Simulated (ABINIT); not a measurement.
# Ba2H3I (P-3m1): a self-consistent loop beyond G0W0, cycle by cycle, part 2 of 3

Wanted: G0W0 and self-consistent gaps of Ba2H3I (P-3m1), with the cost of the cycles.

ABINIT 10.8.3; LDA and many-body steps on it, plane waves. Known limits of the many-body steps: not at the basis limit; no spin-orbit coupling; coarse k mesh.

So far. Step 5 (evGW0, cycle 1): Against G0W0 in ABINIT (3×3×1 mesh, 110 bands, screening to 106.1 eV, Godby-Needs plasmon pole), the gap moves by +0.403 eV. This first cycle still uses the starting levels; it takes the full correction, at all points of the mesh, and its linearised value is 3.910 eV. Step 6 (evGW0, cycle 2): Against the cycle before, the gap moves by −0.173 eV.

## (7) evGW0, cycle 3

Level of this step: evGW0 on LDA, plane waves, norm-conserving pseudopotentials (ABINIT).

run.abi

```
acell 3*1.0 Angstrom
rprim 
  4.536403231722 0.000000000020 0.000000000000
  -2.268201615878 3.928640440471 0.000000000000
  0.000000000000 0.000000000000 8.119554120000
ntypat 3
znucl 56 1 53
natom 6
typat 1 1 2 2 2 3
xred 
  0.666666666667 0.333333333333 0.684719380000
  0.333333333333 0.666666666667 0.315280620000
  0.666666666667 0.333333333333 0.356100520000
  0.333333333333 0.666666666667 0.643899480000
  0.000000000000 0.000000000000 0.500000000000
  0.000000000000 0.000000000000 0.000000000000
pp_dirpath "pseudos"
pseudos "Ba.upf, H.upf, I.upf"
ecut 31
ngkpt 3 3 1
nshiftk 1
shiftk 0 0 0
kptopt 1
chksymbreak 0
istwfk *1
occopt 1
irdwfk 1
optdriver 4
nband 110
gwcalctyp 10
ecutsigx 31
symsigma 1
nkptgw 3
kptgw 
  0.0000000000 0.0000000000 0.0000000000
  0.3333333333 0.0000000000 0.0000000000
  0.3333333333 0.3333333333 0.0000000000
bdgw 
  10 23
  10 23
  10 23
ecuteps 3.9
irdscr 1
ppmodel 1
irdqps 1
indata_prefix "in"
outdata_prefix "out"
tmpdata_prefix "tmp"
```

Run with:

```bash
$ OMP_NUM_THREADS=1 mpirun -n 4 abinit run.abi > log
```

The program printed:

```text
.Version 10.8.3 of ABINIT. v10.8.2 released Aug 2026.

 Symmetries : space group P-3 m 1 (#164); Bravais hP (primitive hexag.)
[... echo of the input left out ...]
== DATASET  1 ==================================================================
-   mpi_nproc: 4, omp_nthreads: 1 (-1 if OMP is not activated)

--- !DatasetInfo
iteration_state: {dtset: 1, }
dimensions: {natom: 6, nkpt: 3, mband: 110, nsppol: 1, nspinor: 1, nspden: 1, mpw: 8061, }
cutoff_energies: {ecut:  31.0, pawecutdg:  -1.0, }
[...]
Convergence of QP corrections
 >>>>> For spin  1 <<<<<
.  kptgw no:  1; Maximum DeltaE = ( 190.480   0.000) for band index:  2
.  kptgw no:  2; Maximum DeltaE = (  -0.005   0.002) for band index: 14
.  kptgw no:  3; Maximum DeltaE = (  -0.006   0.000) for band index: 11

== END DATASET(S) ==============================================================
================================================================================

 -outvars: echo values of variables after computation  --------
           etotal      0.0000000000E+00
            nband         110
             nkpt           3
          spgroup         164
 [... the other variables as echoed above ...]

 Calculation completed.
```

Wall time 38 s (4 MPI ranks of Arm Neoverse V1, shared host); peak memory 1.1 GiB.

Numbers from this step:

```yaml
quasiparticle_gap_on_the_points_computed: 4.154 eV
gap_of_the_density_functional_on_the_mesh: 2.309 eV
k_of_the_valence_top: 0, 0, 0
k_of_the_conduction_bottom: 0.3333, 0.3333, 0
least_direct_quasiparticle_gap_on_the_computed_points: 4.214 eV
```

Against the cycle before, the gap moves by +0.014 eV.

## (8) evGW0, cycle 4

run.abi is that of step 7.

The program printed:

```text
.Version 10.8.3 of ABINIT. v10.8.2 released Aug 2026.

 Symmetries : space group P-3 m 1 (#164); Bravais hP (primitive hexag.)
[... echo of the input left out ...]
== DATASET  1 ==================================================================
-   mpi_nproc: 4, omp_nthreads: 1 (-1 if OMP is not activated)

--- !DatasetInfo
iteration_state: {dtset: 1, }
dimensions: {natom: 6, nkpt: 3, mband: 110, nsppol: 1, nspinor: 1, nspden: 1, mpw: 8061, }
cutoff_energies: {ecut:  31.0, pawecutdg:  -1.0, }
[...]
Convergence of QP corrections
 >>>>> For spin  1 <<<<<
.  kptgw no:  1; Maximum DeltaE = ( 190.480   0.000) for band index:  2
.  kptgw no:  2; Maximum DeltaE = (   0.000   0.002) for band index: 14
.  kptgw no:  3; Maximum DeltaE = (   0.001   0.000) for band index: 13

== END DATASET(S) ==============================================================
================================================================================

 -outvars: echo values of variables after computation  --------
           etotal      0.0000000000E+00
            nband         110
             nkpt           3
          spgroup         164
 [... the other variables as echoed above ...]

 Calculation completed.
```

Wall time 38 s (4 MPI ranks); peak memory 1.1 GiB; 2.5 min of CPU time.

Numbers from this step:

```
quasiparticle gap on the points computed              : 4.153 eV
gap of the density functional on the mesh             : 2.309 eV
k of the valence top                                  : 0, 0, 0
k of the conduction bottom                            : 0.3333, 0.3333, 0
least direct quasiparticle gap on the computed points : 4.212 eV
```

Against the cycle before, the gap moves by −0.001 eV.

## (9) Screening, 3×3×1 mesh, 110 bands, screening to 106.1 eV

This step: RPA screening on LDA, plane waves, norm-conserving pseudopotentials.

run.abi: that of step 8 with these lines changed.

```diff
@@ -27,20 +27,13 @@
 irdwfk 1
-optdriver 4
+optdriver 3
 nband 110
+ecuteps 3.9
+inclvkb 2
+awtr 1
+symchi 1
 gwcalctyp 10
-ecutsigx 31
-symsigma 1
-nkptgw 3
-kptgw 
-  0.0000000000 0.0000000000 0.0000000000
-  0.3333333333 0.0000000000 0.0000000000
-  0.3333333333 0.3333333333 0.0000000000
-bdgw 
-  10 23
-  10 23
-  10 23
-ecuteps 3.9
-irdscr 1
-ppmodel 1
-irdqps 1
+mbpt_sciss 1.847 eV
+nqptdm 1
+qptdm 
+  0 0 0
 indata_prefix "in"
```

The program printed:

```text
.Version 10.8.3 of ABINIT. v10.8.2 released Aug 2026.

 Symmetries : space group P-3 m 1 (#164); Bravais hP (primitive hexag.)
[... echo of the input left out ...]
== DATASET  1 ==================================================================
-   mpi_nproc: 4, omp_nthreads: 1 (-1 if OMP is not activated)

--- !DatasetInfo
iteration_state: {dtset: 1, }
dimensions: {natom: 6, nkpt: 3, mband: 110, nsppol: 1, nspinor: 1, nspden: 1, mpw: 8061, }
cutoff_energies: {ecut:  31.0, pawecutdg:  -1.0, }
electrons: {nelect:   3.00000000E+01, charge:   0.00000000E+00, occopt:   1.00000000E+00, tsmear:   1.00000000E-02, }

 SCREENING: Calculation of the susceptibility and dielectric matrices

 Based on a program developped by R.W. Godby, V. Olevano, G. Onida, and L. Reining.
 Incorporated in ABINIT by V. Olevano, G.-M. Rignanese, and M. Torrent.
.Using double precision arithmetic ; gwpc =  8

[... cell and pseudopotentials left out ...]
--------------------------------------------------------------------------------

 ==== K-mesh for the wavefunctions ====
 Number of points in the irreducible wedge :     3
[... list of points left out ...]
 Together with 12 symmetry operations and time-reversal symmetry
 yields     9 points in the full Brillouin Zone.

 ==== Q-mesh for the screening function ====
 Number of points in the irreducible wedge :     3
[... list of points left out ...]
 Together with 12 symmetry operations and time-reversal symmetry
 yields     9 points in the full Brillouin Zone.

 setmesh: FFT mesh size selected  =    25x   25x   54
          total number of points  =        33750

 vcoul_init : cutoff-mode = AUXILIARY_FUNCTION
 q-points for optical limit:   1
     1)      0.000010    0.000020    0.000030

 Dielectric matrix will be calculated only for some
 selected q points provided by the user through the input variables
 nqptdm and qptdm

- screening: taking advantage of time-reversal symmetry
- Maximum band index for partially occupied states nbvw = 15
- Remaining bands to be divided among processors   nbcw = 95
- Number of bands treated by each node ~23

 rdqps: reading QP wavefunctions of the previous step
        looking for file in_QPS
 file not found, 1st iteration initialized with KS eigenelements

 screening : performing a first self-consistency
 update of the energies in W by a scissor operator
 applying a scissor operator of [eV] :   1.847

 Number of electrons calculated from density =   30.0000; Expected =   30.0000
 average of density, n =  0.030721
 r_s =    1.9807
 omega_plasma =   16.9073 [eV]

 calculating chi0 at frequencies [eV] :
  1    0.000000E+00    0.000000E+00
  2    0.000000E+00    1.690732E+01

--------------------------------------------------------------------------------
  q-point number  1        q = ( 0.000000, 0.000000, 0.000000) [r.l.u.]
--------------------------------------------------------------------------------
[... chi0 elements left out ...]
 For q-point:  0.000010 0.000020 0.000030
  dielectric constant =   3.9733
  dielectric constant without local fields =   4.4571

  Average fulfillment of the sum rule on Im[epsilon] for q-point    1 :     93.03  [%]
[... wings left out ...]
== END DATASET(S) ==============================================================
================================================================================

 -outvars: echo values of variables after computation  --------
           etotal      0.0000000000E+00
            nband         110
             nkpt           3
          spgroup         164
 [... the other variables as echoed above ...]

 Calculation completed.
```

The job ended after 9.5 s (4 MPI ranks; peak memory 0.81 GiB).

This step gave:

```yaml
eps_infinity_with_local_fields_on_this_mesh_along_the_program_s_q_direction: 3.973
the_same_without_local_fields: 4.457
plasma_frequency: 16.91 eV
plane_waves_in_the_screening_matrix: 361
```

This screening uses the functional's bands under a rigid shift, the mean opening of the cycle before.

## (10) Screening, 3×3×1 mesh, 110 bands, screening to 106.1 eV

This step: RPA screening on LDA from quasiparticle energies, plane waves, norm-conserving pseudopotentials.

run.abi: that of step 9 with these lines changed.

```diff
@@ -33,7 +33,8 @@
 symchi 1
+irdqps 1
 gwcalctyp 10
-mbpt_sciss 1.847 eV
-nqptdm 1
+nqptdm 2
 qptdm 
-  0 0 0
+  0.3333333333 0.0000000000 0.0000000000
+  0.3333333333 0.3333333333 0.0000000000
 indata_prefix "in"
```

mrgscr.stdin

```
2
merged
q0_SCR
out_SCR
1
```

Run with:

```bash
$ OMP_NUM_THREADS=1 mpirun -n 4 abinit run.abi > log; mrgscr < mrgscr.stdin
```

The program printed:

```text
.Version 10.8.3 of ABINIT. v10.8.2 released Aug 2026.

 Symmetries : space group P-3 m 1 (#164); Bravais hP (primitive hexag.)
[... echo of the input left out ...]
== DATASET  1 ==================================================================
-   mpi_nproc: 4, omp_nthreads: 1 (-1 if OMP is not activated)

--- !DatasetInfo
iteration_state: {dtset: 1, }
dimensions: {natom: 6, nkpt: 3, mband: 110, nsppol: 1, nspinor: 1, nspden: 1, mpw: 8061, }
cutoff_energies: {ecut:  31.0, pawecutdg:  -1.0, }
[...]
q-point number  2        q = ( 0.333333, 0.333333, 0.000000) [r.l.u.]
--------------------------------------------------------------------------------
[... chi0 elements left out ...]
  Average fulfillment of the sum rule on Im[epsilon] for q-point    3 :     89.83  [%]

== END DATASET(S) ==============================================================
================================================================================

 -outvars: echo values of variables after computation  --------
           etotal      0.0000000000E+00
            nband         110
             nkpt           3
          spgroup         164
 [... the other variables as echoed above ...]

 Calculation completed.
```

Elapsed: 6.5 s, on 4 MPI ranks; peak memory 0.61 GiB.

This step gave:

```yaml
plasma_frequency: 16.91 eV
plane_waves_in_the_screening_matrix: 361
```

This screening reads the quasiparticle levels of the cycle before.

## (11) evGW, cycle 1

This step: evGW on LDA, plane waves, norm-conserving pseudopotentials.

run.abi: that of step 10 with these lines changed.

```diff
@@ -27,14 +27,20 @@
 irdwfk 1
-optdriver 3
+optdriver 4
 nband 110
-ecuteps 3.9
-inclvkb 2
-awtr 1
-symchi 1
-irdqps 1
 gwcalctyp 10
-nqptdm 2
-qptdm 
+ecutsigx 31
+symsigma 1
+nkptgw 3
+kptgw 
+  0.0000000000 0.0000000000 0.0000000000
   0.3333333333 0.0000000000 0.0000000000
   0.3333333333 0.3333333333 0.0000000000
+bdgw 
+  10 23
+  10 23
+  10 23
+ecuteps 3.9
+irdscr 1
+ppmodel 1
+irdqps 1
 indata_prefix "in"
```

Run with:

```bash
$ OMP_NUM_THREADS=1 mpirun -n 4 abinit run.abi > log
```

The program printed:

```text
.Version 10.8.3 of ABINIT. v10.8.2 released Aug 2026.

 Symmetries : space group P-3 m 1 (#164); Bravais hP (primitive hexag.)
[... echo of the input left out ...]
== DATASET  1 ==================================================================
-   mpi_nproc: 4, omp_nthreads: 1 (-1 if OMP is not activated)

--- !DatasetInfo
iteration_state: {dtset: 1, }
dimensions: {natom: 6, nkpt: 3, mband: 110, nsppol: 1, nspinor: 1, nspden: 1, mpw: 8061, }
cutoff_energies: {ecut:  31.0, pawecutdg:  -1.0, }
[...]
Convergence of QP corrections
 >>>>> For spin  1 <<<<<
.  kptgw no:  1; Maximum DeltaE = (  -0.154  -0.000) for band index: 13
.  kptgw no:  2; Maximum DeltaE = (  -0.156  -0.000) for band index: 14
.  kptgw no:  3; Maximum DeltaE = (  -0.150   0.000) for band index: 14

== END DATASET(S) ==============================================================
================================================================================

 -outvars: echo values of variables after computation  --------
           etotal      0.0000000000E+00
            nband         110
             nkpt           3
          spgroup         164
 [... the other variables as echoed above ...]

 Calculation completed.
```

It took 38 s on 4 MPI ranks; peak memory 1.1 GiB.

This step gave:

- quasiparticle gap on the points computed: 4.476 eV
- gap of the density functional on the mesh: 2.309 eV
- k of the valence top: 0, 0, 0
- k of the conduction bottom: 0.3333, 0.3333, 0
- least direct quasiparticle gap on the computed points: 4.538 eV

Against G0W0 in ABINIT (3×3×1 mesh, 110 bands, screening to 106.1 eV, Godby-Needs plasmon pole), the gap moves by +0.566 eV.

## (12) Screening, 3×3×1 mesh, 110 bands, screening to 106.1 eV

This step: RPA screening on LDA, plane waves, norm-conserving pseudopotentials.

run.abi: that of step 11 with these lines changed.

```diff
@@ -27,20 +27,13 @@
 irdwfk 1
-optdriver 4
+optdriver 3
 nband 110
+ecuteps 3.9
+inclvkb 2
+awtr 1
+symchi 1
 gwcalctyp 10
-ecutsigx 31
-symsigma 1
-nkptgw 3
-kptgw 
-  0.0000000000 0.0000000000 0.0000000000
-  0.3333333333 0.0000000000 0.0000000000
-  0.3333333333 0.3333333333 0.0000000000
-bdgw 
-  10 23
-  10 23
-  10 23
-ecuteps 3.9
-irdscr 1
-ppmodel 1
-irdqps 1
+mbpt_sciss 2.199 eV
+nqptdm 1
+qptdm 
+  0 0 0
 indata_prefix "in"
```

The program printed:

```text
.Version 10.8.3 of ABINIT. v10.8.2 released Aug 2026.

 Symmetries : space group P-3 m 1 (#164); Bravais hP (primitive hexag.)
[... echo of the input left out ...]
== DATASET  1 ==================================================================
-   mpi_nproc: 4, omp_nthreads: 1 (-1 if OMP is not activated)

--- !DatasetInfo
iteration_state: {dtset: 1, }
dimensions: {natom: 6, nkpt: 3, mband: 110, nsppol: 1, nspinor: 1, nspden: 1, mpw: 8061, }
cutoff_energies: {ecut:  31.0, pawecutdg:  -1.0, }
[...]
[... chi0 elements left out ...]
 For q-point:  0.000010 0.000020 0.000030
  dielectric constant =   3.8469
  dielectric constant without local fields =   4.3027

  Average fulfillment of the sum rule on Im[epsilon] for q-point    1 :     94.68  [%]
[... wings left out ...]
== END DATASET(S) ==============================================================
================================================================================

 -outvars: echo values of variables after computation  --------
           etotal      0.0000000000E+00
            nband         110
             nkpt           3
          spgroup         164
 [... the other variables as echoed above ...]

 Calculation completed.
```

It took 9.1 s on 4 MPI ranks; peak memory 0.71 GiB; 36 s of CPU time.

Numbers from this step:

```yaml
eps_infinity_with_local_fields_on_this_mesh_along_the_program_s_q_direction: 3.847
the_same_without_local_fields: 4.303
plasma_frequency: 16.91 eV
plane_waves_in_the_screening_matrix: 361
```

This screening uses the functional's bands under a rigid shift, the mean opening of the cycle before.

## (13) Screening, 3×3×1 mesh, 110 bands, screening to 106.1 eV

This step: RPA screening on LDA from quasiparticle energies, plane waves, norm-conserving pseudopotentials.

run.abi: that of step 12 with these lines changed.

```diff
@@ -33,7 +33,8 @@
 symchi 1
+irdqps 1
 gwcalctyp 10
-mbpt_sciss 2.199 eV
-nqptdm 1
+nqptdm 2
 qptdm 
-  0 0 0
+  0.3333333333 0.0000000000 0.0000000000
+  0.3333333333 0.3333333333 0.0000000000
 indata_prefix "in"
```

mrgscr.stdin is that of step 10.

Run with:

```bash
$ OMP_NUM_THREADS=1 mpirun -n 4 abinit run.abi > log; mrgscr < mrgscr.stdin
```

The program printed:

```text
.Version 10.8.3 of ABINIT. v10.8.2 released Aug 2026.

 Symmetries : space group P-3 m 1 (#164); Bravais hP (primitive hexag.)
[... echo of the input left out ...]
== DATASET  1 ==================================================================
-   mpi_nproc: 4, omp_nthreads: 1 (-1 if OMP is not activated)

--- !DatasetInfo
iteration_state: {dtset: 1, }
dimensions: {natom: 6, nkpt: 3, mband: 110, nsppol: 1, nspinor: 1, nspden: 1, mpw: 8061, }
cutoff_energies: {ecut:  31.0, pawecutdg:  -1.0, }
[...]
q-point number  2        q = ( 0.333333, 0.333333, 0.000000) [r.l.u.]
--------------------------------------------------------------------------------
[... chi0 elements left out ...]
  Average fulfillment of the sum rule on Im[epsilon] for q-point    3 :     90.60  [%]

== END DATASET(S) ==============================================================
================================================================================

 -outvars: echo values of variables after computation  --------
           etotal      0.0000000000E+00
            nband         110
             nkpt           3
          spgroup         164
 [... the other variables as echoed above ...]

 Calculation completed.
```

Wall time 6.5 s (4 MPI ranks); peak memory 0.61 GiB.

Numbers from this step:

- plasma frequency: 16.91 eV
- plane waves in the screening matrix: 361

This screening reads the quasiparticle levels of the cycle before.

## (14) evGW, cycle 2

This step: evGW on LDA, plane waves, norm-conserving pseudopotentials.

run.abi: that of step 13 with these lines changed.

```diff
@@ -27,14 +27,20 @@
 irdwfk 1
-optdriver 3
+optdriver 4
 nband 110
-ecuteps 3.9
-inclvkb 2
-awtr 1
-symchi 1
-irdqps 1
 gwcalctyp 10
-nqptdm 2
-qptdm 
+ecutsigx 31
+symsigma 1
+nkptgw 3
+kptgw 
+  0.0000000000 0.0000000000 0.0000000000
   0.3333333333 0.0000000000 0.0000000000
   0.3333333333 0.3333333333 0.0000000000
+bdgw 
+  10 23
+  10 23
+  10 23
+ecuteps 3.9
+irdscr 1
+ppmodel 1
+irdqps 1
 indata_prefix "in"
```

Run with:

```bash
$ OMP_NUM_THREADS=1 mpirun -n 4 abinit run.abi > log
```

The program printed:

```text
.Version 10.8.3 of ABINIT. v10.8.2 released Aug 2026.

 Symmetries : space group P-3 m 1 (#164); Bravais hP (primitive hexag.)
[... echo of the input left out ...]
== DATASET  1 ==================================================================
-   mpi_nproc: 4, omp_nthreads: 1 (-1 if OMP is not activated)

--- !DatasetInfo
iteration_state: {dtset: 1, }
dimensions: {natom: 6, nkpt: 3, mband: 110, nsppol: 1, nspinor: 1, nspden: 1, mpw: 8061, }
cutoff_energies: {ecut:  31.0, pawecutdg:  -1.0, }
[...]
Convergence of QP corrections
 >>>>> For spin  1 <<<<<
.  kptgw no:  1; Maximum DeltaE = ( 190.480   0.000) for band index:  2
.  kptgw no:  2; Maximum DeltaE = (  -0.013  -0.000) for band index:  1
.  kptgw no:  3; Maximum DeltaE = (  -0.013   0.000) for band index:  1

== END DATASET(S) ==============================================================
================================================================================

 -outvars: echo values of variables after computation  --------
           etotal      0.0000000000E+00
            nband         110
             nkpt           3
          spgroup         164
 [... the other variables as echoed above ...]

 Calculation completed.
```

Run time: 38 s. Hardware: 4 MPI ranks; peak memory 1.1 GiB; 2.5 min of CPU time.

Numbers from this step:

| Item | Value |
| --- | --- |
| quasiparticle gap on the points computed | 4.507 eV |
| gap of the density functional on the mesh | 2.309 eV |
| k of the valence top | 0, 0, 0 |
| k of the conduction bottom | 0.3333, 0.3333, 0 |
| least direct quasiparticle gap on the computed points | 4.569 eV |

Against the cycle before, the gap moves by +0.031 eV.

[end of part 2 of 3]

[Paths, hosts, dates, memory and timing lines, banners, echoed tables and standing remarks are left out of the program output.]

[Logs are printed without paths, hosts, clocks, repeated set-up lines and the standing remarks that a program may print on its own settings, such as how far it seeks lower states.]

[Runs of the session that timed out or met a known fault of the program may be left out.]

[Hosts, paths, dates, database ids (printed as entryN), source tags and the programs' standing remarks are cut or masked in the printed files.]

[G0W0 gaps are taken among the corrected bands and points alone; a level outside them can change the order at an edge.]

[Where the unnamed code stands beside ABINIT at settings called matched, ABINIT's density can come from a denser mesh and the files from another edition; pairs whose starting gaps differed by over 0.03 eV were left out, so agreement reads better than it is.]
